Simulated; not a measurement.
# Ni_Mg in MgF2 (P4_2/mnm): charge-transition levels and formation energies

Wanted: the transition levels of a substitutional impurity in MgF2 (P4_2/mnm), from a cell of 72 host atoms with 1 Mg taken out and 1 Ni put in.

Method: place-levels on PBEsol runs: charge-transition levels and formation energies with image-charge correction and potential alignment at the atomic sites; PAW set soft_1.

### 1. The structure

The cell holds 72 atoms: 23 Mg, 48 F and 1 Ni. Cell: a = 9.279 Å, b = 9.279 Å, c = 9.191 Å, α = 90.0°, β = 90.0°, γ = 90.0°. It derives from MgF2 (space group P4_2/mnm). Nearest the centre at fractional (0.500, 0.500, 0.667): Ni68 at 0.00 Å, F15 at 1.99 Å, F71 at 1.99 Å, F28 at 2.00 Å, F54 at 2.00 Å, F34 at 2.00 Å, F48 at 2.00 Å, Mg62 at 3.06 Å.

The host's dielectric constants go in as inputs: (2.03, 2.03, 2.06) for the electrons alone, (5.73, 5.73, 4.84) with the ions, from a response run on this crystal (DFPT, PBEsol) at that run's own cell.

The cell's shortest repeat is 9.2 Å.

### 2. What was run first

A transition level is the Fermi level at which two charge states cost the same, so each charge needs its own total energy, at its own relaxed structure.

Random displacements of about 0.05 Å break the site symmetry at the start, so that the relaxation can reach a distorted minimum if there is one. Forces are taken at one point at (¼, ¼, ¼). The cell holds 1 electron more than the neutral one, with a uniform background that keeps it neutral on the whole. The electron count is odd, so at least one spin is unpaired; this run locks the moment at 1 μB.

The sampling was tested on the host first: at the k-points planned (1x1x1 shifted 0.25 0.25 0.25) its energy lies 0.000 eV an atom from the dense-mesh value, under the bound of 0.02 eV set for this test; that bounds the host's error, not the defect's.

One state's input; the others differ in charge, spin, start and seed, and in occupations where the table says so.

qm1_M1.relax_smeared/input.yaml reads:

```yaml
crystal:
  lattice:
    - [9.27873723, 0.0, 0.0]
    - [0.0, 9.27873723, 0.0]
    - [0.0, 0.0, 9.19092355]
  atoms:
    - { symbol: Mg, position: [0.25, 0.25, 0.16666667] }
    - { symbol: Mg, position: [0.0, 0.0, 0.0] }
[... 4 atom lines left out ...]
    - { symbol: Mg, position: [0.25, 0.25, 0.5] }
[... 5 atom lines left out ...]
    - { symbol: Mg, position: [0.25, 0.25, 0.83333333] }
[... 1 atom line left out ...]
    - { symbol: F, position: [0.34826869, 0.34826869, 0.66666667] }
[... 9 atom lines left out ...]
    - { symbol: Mg, position: [0.25, 0.75, 0.5] }
[... 2 atom lines left out ...]
    - { symbol: F, position: [0.40173131, 0.59826869, 0.5] }
[... 4 atom lines left out ...]
    - { symbol: F, position: [0.34826869, 0.84826869, 0.66666667] }
    - { symbol: F, position: [0.40173131, 0.59826869, 0.83333333] }
    - { symbol: F, position: [0.15173131, 0.65173131, 0.66666667] }
[... 7 atom lines left out ...]
    - { symbol: Mg, position: [0.75, 0.25, 0.5] }
[... 4 atom lines left out ...]
    - { symbol: F, position: [0.59826869, 0.40173131, 0.5] }
    - { symbol: Mg, position: [0.75, 0.25, 0.83333333] }
[... 1 atom line left out ...]
    - { symbol: F, position: [0.84826869, 0.34826869, 0.66666667] }
[... 1 atom line left out ...]
    - { symbol: F, position: [0.65173131, 0.15173131, 0.66666667] }
    - { symbol: F, position: [0.59826869, 0.40173131, 0.83333333] }
[... 1 atom line left out ...]
    - { symbol: Mg, position: [0.5, 0.5, 0.0] }
[... 4 atom lines left out ...]
    - { symbol: Mg, position: [0.75, 0.75, 0.5] }
    - { symbol: Mg, position: [0.5, 0.5, 0.33333333] }
[... 4 atom lines left out ...]
    - { symbol: Mg, position: [0.75, 0.75, 0.83333333] }
    - { symbol: Ni, position: [0.5, 0.5, 0.66666667], spin: 1.0 }
[... 2 atom lines left out ...]
    - { symbol: F, position: [0.65173131, 0.65173131, 0.66666667] }
    - { symbol: F, position: [0.59826869, 0.90173131, 0.83333333] }
  host:
    repeats: [2, 2, 3]
    atoms:
      - { symbol: Mg, position: [0.5, 0.5, 0.5] }
      - { symbol: Mg, position: [0.0, 0.0, 0.0] }
      - { symbol: F, position: [0.69653738, 0.69653738, 0.0] }
      - { symbol: F, position: [0.80346262, 0.19653738, 0.5] }
      - { symbol: F, position: [0.30346262, 0.30346262, 0.0] }
      - { symbol: F, position: [0.19653738, 0.80346262, 0.5] }
total_charge: -1
basis:
  ecutwfc: 420
  xc_grid: 2
hamiltonian:
  xc: pbesol
  pseudopotentials: { kind: paw, paw: { folder: soft_1 }, xc_functional: pbe }
kpoints:
  mp_grid: { grid: [1, 1, 1], shift: [0.25, 0.25, 0.25] }
magnetization:
  spin_polarized: true
  initial_magnetization: 1
  spin_locking: { lock_magnetization: hard }
scf:
  occupations: { method: fermi_dirac, width: 0.01 }
  max_iter: 80
output:
  forces: true
  charged_corrections:
    epsilon: [2.03, 2.03, 2.06]
    static_epsilon: [5.73, 5.73, 4.84]
    defect_position: [0.5, 0.5, 0.666667]
relax:
  f_tol: 0.02
  max_steps: 80
  random_displacement: { amplitude: 0.05, seed: 9223 }
checkpoint:
  write: "../qm1_M1.relax_smeared.run"
  compress: false
  write_wavefunctions: true
  write_every: 100000
```

Command:

```console
$ dft run input.yaml --threads 4 --pin off --max-ram 15073MiB --backend cpu --events-out ev --progress --plain --runs-dir out
```

The relaxed structure is kept and the sampling changed to a 2×2×2 shifted mesh.

The run of this state that the levels use, under PBEsol:

qm1_M1.point/input.yaml reads:

```yaml
crystal:
  checkpoint: "../qm1_M1.relax_smeared.run"
  host: checkpoint
total_charge: -1
basis:
  ecutwfc: 420
  xc_grid: 2
hamiltonian:
  xc: pbesol
  pseudopotentials: { kind: paw, paw: { folder: soft_1 }, xc_functional: pbe }
kpoints:
  mp_grid: { grid: [2, 2, 2], shift: [0.5, 0.5, 0.5] }
magnetization:
  spin_polarized: true
  initial_magnetization: 1
  spin_locking: { lock_magnetization: hard }
scf:
  occupations: { method: fermi_dirac, width: 0.01 }
  max_iter: 80
output:
  forces: true
  eigenvalues: true
  charged_corrections:
    epsilon: [2.03, 2.03, 2.06]
    static_epsilon: [5.73, 5.73, 4.84]
    defect_position: [0.5, 0.5, 0.666667]
  eigenstates: { localisation: true }
  populations: true
  efg: {}
checkpoint:
  read: "../qm1_M1.relax_smeared.run"
  write: "../qm1_M1.point.run"
  compress: false
  write_wavefunctions: false
  write_every: 100000
```

Relaxations under PBEsol at one point at (¼, ¼, ¼); times on 4 threads of Arm Neoverse V2, shared host:

| charge | moment (μB) | occupations | outcome | steps | largest displacement against the far atoms (Å) | time |
| --- | --- | --- | --- | --- | --- | --- |
| −1 | 1 | fixed | not converged | - | - | 2.4 min |
| −1 | 1 | fermi-dirac | converged | 7 | 0.39 | 5.1 min |
| 0 | 0 | fixed | not converged | 2 | - | 2.3 min |
| 0 | 0 | fermi-dirac | converged | 4 | 0.02 | 1.8 min |
| 0 | 2 | fixed | converged | 4 | 0.01 | 1.8 min |
| +1 | 1 | fixed | converged | 14 | 0.17 | 8.5 min |
| +1 | 3 | fixed | converged | 5 | 0.09 | 2.6 min |

Single points under PBEsol at a 2×2×2 shifted mesh; times on 4 threads of Arm Neoverse V2, shared host:

| charge | moment (μB) | occupations | outcome | time |
| --- | --- | --- | --- | --- |
| −1 | 1 | fermi-dirac | converged | 3.2 min |
| 0 | 0 | fermi-dirac | converged | 3.1 min |
| 0 | 2 | fermi-dirac | converged | 2.8 min |
| +1 | 1 | fermi-dirac | converged | 3.4 min |
| +1 | 3 | fermi-dirac | converged | 2.8 min |

Distances (Å) from Ni68 to the nearest atoms after relaxation with PBEsol:

| charge | moment (μB) | 1. | 2. | 3. | 4. | 5. | 6. |
| --- | --- | --- | --- | --- | --- | --- | --- |
| −1 | 1 | F 2.03 | F 2.03 | F 2.08 | F 2.08 | F 2.39 | F 2.39 |
| 0 | 0 | F 1.98 | F 1.98 | F 2.02 | F 2.02 | F 2.02 | F 2.02 |
| 0 | 2 | F 1.99 | F 1.99 | F 2.01 | F 2.01 | F 2.01 | F 2.01 |
| +1 | 1 | F 1.84 | F 1.84 | F 1.84 | F 1.84 | F 1.99 | F 1.99 |
| +1 | 3 | F 1.90 | F 1.90 | F 1.93 | F 1.93 | F 1.93 | F 1.93 |

### 3. place-levels, PBEsol

A charged cell interacts with its images and the background, and its potential has another zero than the host's. place-levels removes the first by a point-charge model, screened by the static dielectric constant since the ions have relaxed around the charge, and the second by comparing potentials at atoms far from the defect.

The host is a run of the defect-free crystal in the same cutoffs, grids and k-points, so that basis and sampling errors cancel in part in the differences. Its band edges come from a run of the primitive cell that searches the zone for them. The host is run in a cell of 18 atoms on a matching mesh. Chemical potentials are energies per atom of Mg (hcp) and Ni (fcc), run with the same functional and cutoff.

levels.point.yaml reads:

```yaml
host:
  run: host.point.run
  levels_from: { run: edges.point.run }
states: [qm1_M1.point.run, q0.point.run, q0_M2.point.run, qp1_M1.point.run, qp1_M3.point.run]
geometry_from:
  qm1_M1.point.run: qm1_M1.relax_smeared.run
  q0.point.run: q0.relax_smeared.run
  q0_M2.point.run: q0_M2.relax.run
  qp1_M1.point.run: qp1_M1.relax.run
  qp1_M3.point.run: qp1_M3.relax.run
  host.point.run: host.relax.run
chemical_potentials:
  Mg:
    energy: -1912.054729
    dataset: "<sha256 of the dataset>"
  Ni:
    energy: -5804.977605
    dataset: "<sha256 of the dataset>"
epsilon: [2.03, 2.03, 2.06]
static_epsilon: [5.73, 5.73, 4.84]
vertical:
  - { from: qm1_M1.point.run, to: qm1_M1.point_neutral.run }
  - { from: qp1_M1.point.run, to: qp1_M1.point_neutral.run }
  - { from: qp1_M3.point.run, to: qp1_M3.point_neutral.run }
```

Command:

```console
$ dft place-levels levels.point.yaml -- --threads 4 --pin off --max-ram 15073MiB
```

Numbers of over 12 decimals in the logs are rounded to 6 here.

Output:

```text
[... repeated set-up lines and file paths are left out, and long positions are rounded to six places ...]
(+1/0) 1.145 eV above the valence edge, 5.742 eV under the conduction edge
(0/-1) 6.053 eV above the valence edge, 0.834 eV under the conduction edge
formation energy of charge +1: +4.623 eV with the Fermi level at the valence edge
formation energy of charge 0: +5.768 eV with the Fermi level at the valence edge
formation energy of charge -1: +11.821 eV with the Fermi level at the valence edge
vertical -1 to 0: no energy, since no alignment is typed
  the change from vertical[0].from (qm1_M1.point.run) to vertical[0].to (qm1_M1.point_neutral.run): by its potential at epsilon [2.03, 2.03, 2.06] it stands at 0.501 0.500 0.667, with an rms radius of about 1.7 Å (0.9 0.9 1.1 Å across the planes of the cell's [...]
vertical +1 to 0: no energy, since no alignment is typed
  the change from vertical[1].from (qp1_M1.point.run) to vertical[1].to (qp1_M1.point_neutral.run): by its potential at epsilon [2.03, 2.03, 2.06] it stands at 0.500 0.500 0.666, with an rms radius of about 1.8 Å (1.0 1.0 1.1 Å across the planes of the cell's [...]
vertical +1 to 0: no energy, since no alignment is typed
  the change from vertical[2].from (qp1_M3.point.run) to vertical[2].to (qp1_M3.point_neutral.run): by its potential at epsilon [2.03, 2.03, 2.06] it stands at 0.500 0.500 0.668, with an rms radius of about 1.7 Å (1.0 1.0 1.0 Å across the planes of the cell's [...]
  edges by pbesol of host.levels_from (edges.point.run), its mesh sampled to repeats of 27.57 Å (the valence edge +0.099 eV and the conduction edge -0.585 eV from those of the host's own run), gap 6.887 eV; the host is sampled to repeats of 26.12 Å
  the defect's cells are sampled to repeats of 26.12 Å, like sampling
  charge +1: -88321.2770 eV with its correction of +0.450 eV, at epsilon [5.73, 5.73, 4.84], aligned at sites: +0.0427 eV, mean over 37 atomic sites at or beyond 4.60 Å from the defect at [0.5000, 0.5000, 0.6667], with +0.000000 for the charge's moments and [...]
  charge 0: +0.000 eV for its dipole among its images, +0.000 omitted
  charge -1: -88309.6687 eV with its correction of +0.334 eV, at epsilon [5.73, 5.73, 4.84], aligned at sites: +0.0728 eV, mean over 37 atomic sites at or beyond 4.60 Å from the defect at [0.5000, 0.5000, 0.6667], with -0.027110 for the charge's moments and [...]
  charge +1: states[4] (qp1_M3.point.run) stands 0.204 eV higher, with a moment of 3.00 μB against 1.00
  charge 0: states[1] (q0.point.run) stands 1.261 eV higher, with a moment of 0.00 μB against 2.00
  states[1] (q0.point.run): levels filled in part (TS 0.028 eV): its energy is of no whole electron's
  of states[3] (qp1_M1.point.run): its alignment with the host at atomic sites is doubtful: the mean over the far sites moves by +0.0706 eV from their farther parts to their nearer, more than 0.05 eV. [...]
  of states[2] (q0_M2.point.run): stability_check_not_made
  of states[4] (qp1_M3.point.run): its alignment with the host at atomic sites is doubtful: the mean over the far sites moves by +0.0581 eV from their farther parts to their nearer, more than 0.05 eV. [...]
  vertical[0].to (qm1_M1.point_neutral.run): levels filled in part (TS 0.025 eV): its energy is of no whole electron's
  of vertical[1].from (qp1_M1.point.run): its displacements don't fall off away from the defect: farther atoms stand 0.01 Å off the host's places. [...]
  vertical[1].to (qp1_M1.point_neutral.run): levels filled in part (TS 0.025 eV): its energy is of no whole electron's
  of vertical[1].to (qp1_M1.point_neutral.run): its displacements don't fall off away from the defect: farther atoms stand 0.01 Å off the host's places. [...]
  of vertical[2].from (qp1_M3.point.run): stability_check_not_made
  vertical[2].to (qp1_M3.point_neutral.run): levels filled in part (TS 0.028 eV): its energy is of no whole electron's
```

Run time: 0.48 s. Hardware: 4 threads of Arm Neoverse V2, shared host.

Levels between the charges placed, in eV above the valence top:

|  | gap (eV) | (+1/0) | (0/−1) |
| --- | --- | --- | --- |
| PBEsol | 6.89 | 1.15 | 6.05 |

Corrections by state:

| charge | moment (μB) | image terms and alignment (eV) | band filling (eV) | ε used | over the lowest of its charge, as the program ranks them, band filling apart (eV) |
| --- | --- | --- | --- | --- | --- |
| +1 | 1.0 | 0.450 | - | principal values (4.84, 5.73, 5.73) | 0.000 |
| 0 | 2.0 | 0.000 | - | - | 0.000 |
| −1 | 1.0 | 0.334 | - | principal values (4.84, 5.73, 5.73) | 0.000 |
| +1 | 3.0 | 0.464 | - | principal values (4.84, 5.73, 5.73) | 0.204 |
| 0 | 0.0 | 0.000 | - | - | 1.261 |

The charged structures listed were also run neutral, and place-levels reads from each pair, by the potential or the spins, how wide the charge is by which they differ; that can be the carrier of either run.

| charge | rms radius (Å) | spread where it is widest against the cell (Å) | wide from (Å) | reading |
| --- | --- | --- | --- | --- |
| +1 | 1.8 | 1.08 | 1.59 | narrow |
| −1 | 1.7 | 1.09 | 1.59 | narrow |

The neutral runs of these pairs need not share the spin of the lowest neutral state, and very wide values only mean spread over the cell.

From the program's caveats on the states, each cut to its opening words:

- charge +1 (1 μB): its alignment with the host at atomic sites is doubtful: the mean over the far sites moves by +0.0706 eV from their farther parts to their nearer, more than [...]
- charge +1 (1 μB): its displacements don't fall off away from the defect: farther atoms stand 0.01 Å off the host's places
- charge +1 (1 μB), 0 (2 μB), +1 (3 μB): flagged: stability check not made
- charge +1 (3 μB): its alignment with the host at atomic sites is doubtful: the mean over the far sites moves by +0.0581 eV from their farther parts to their nearer, more than [...]

The host's formation energy from the elements is -3.531 eV per atom; it sets how far the chemical potentials can move.

Limit set by the element alone; other compounds of these elements are not counted. Chemical potentials from the elements' reference states: F 0.00 eV, Mg -10.59 eV, Ni 0.00 eV. Formation energies (F-rich), with the Fermi level at the valence top and at the conduction bottom (gap 6.89 eV):

| charge | at valence top (eV) | at conduction bottom (eV) | correction included (eV) |
| --- | --- | --- | --- |
| +1 | -5.97 | 0.92 | 0.45 |
| 0 | -4.82 | -4.82 | 0.00 |
| −1 | 1.23 | -5.66 | 0.33 |

(Fermi level (eV), lowest formation energy (eV)): (0.00, -5.97), (0.63, -5.34), (1.25, -4.82), (1.88, -4.82), (2.50, -4.82), (3.13, -4.82), (3.76, -4.82), (4.38, -4.82), (5.01, -4.82), (5.64, -4.82), (6.26, -5.03), (6.89, -5.66)

Limit set by the element alone; other compounds of these elements are not counted. Chemical potentials from the elements' reference states: Mg 0.00 eV, F -5.30 eV, Ni 0.00 eV. Formation energy by charge state (Mg-rich; gap 6.89 eV):

| charge | at valence top (eV) | at conduction bottom (eV) | correction included (eV) |
| --- | --- | --- | --- |
| +1 | 4.62 | 11.51 | 0.45 |
| 0 | 5.77 | 5.77 | 0.00 |
| −1 | 11.82 | 4.93 | 0.33 |

```json
{"Fermi level (eV)": "0.00", "lowest formation energy (eV)": "4.62"}
{"Fermi level (eV)": "0.63", "lowest formation energy (eV)": "5.25"}
{"Fermi level (eV)": "1.25", "lowest formation energy (eV)": "5.77"}
{"Fermi level (eV)": "1.88", "lowest formation energy (eV)": "5.77"}
{"Fermi level (eV)": "2.50", "lowest formation energy (eV)": "5.77"}
{"Fermi level (eV)": "3.13", "lowest formation energy (eV)": "5.77"}
{"Fermi level (eV)": "3.76", "lowest formation energy (eV)": "5.77"}
{"Fermi level (eV)": "4.38", "lowest formation energy (eV)": "5.77"}
{"Fermi level (eV)": "5.01", "lowest formation energy (eV)": "5.77"}
{"Fermi level (eV)": "5.64", "lowest formation energy (eV)": "5.77"}
{"Fermi level (eV)": "6.26", "lowest formation energy (eV)": "5.56"}
{"Fermi level (eV)": "6.89", "lowest formation energy (eV)": "4.93"}
```

### 4. Outcome

| Property | Result |
| --- | --- |
| gap of the host | 6.89 eV (PBEsol) |
| level (plus 1/0) | 1.15 eV above the valence top |
| level (0/minus 1) | 6.05 eV above the valence top |
| lowest of the charges placed, just above the valence top (0.02 eV) | +1 |
| lowest of the charges placed, just below the conduction bottom (0.02 eV) | −1 |
| lowest formation energy at mid-gap of the charges run, F-rich | -4.82 eV |
| lowest formation energy at mid-gap of the charges run, Mg-rich | 5.77 eV |

What this shows: Of the charges placed (−1, 0 and +1), the lowest changes at 1.15 eV (+1/0) and 6.05 eV (0/−1) above the valence top, in a gap of 6.89 eV. Charges above +1 and below −1 were not placed, so these runs say nothing of levels that involve them. States placed: +1 at 1 μB and 3 μB; 0 at 2 μB and 0 μB; −1 at 1 μB. Other spin states or structures, where not listed, weren't placed. Ni is taken at its element; compounds, which aren't counted here, bound the chemical potentials and would shift these formation energies. The lowest formation energy (F-rich) is negative across the gap, so the defect would form by itself: these chemical potentials lie beyond what competing compounds allow, or the host is unstable against it. The program doubts the alignment of potentials for at least one state, a sign that the cell is small. What this leaves open: PBEsol makes the gap too small and tends to spread out bound carriers; where a gas molecule sets a chemical potential or the host's formation energy, its binding is uncorrected.

[Logs are printed without paths, hosts, clocks, repeated set-up lines and the standing remarks that a program may print on its own settings, such as how far it seeks lower states.]

[Hosts, paths, dates, database ids (printed as entryN), source tags and the programs' standing remarks are cut or masked in the printed files.]

[Where a table of states has a column of steps, it counts the stored structures, which are thinned; the runs took as many ionic steps or more.]

[A defect's name tells the site on which it was built; relaxed atoms can leave that site.]

[For some hosts the program warned that the k-mesh of the response run may be too coarse for force constants and the static dielectric constant; such warnings are not shown here.]
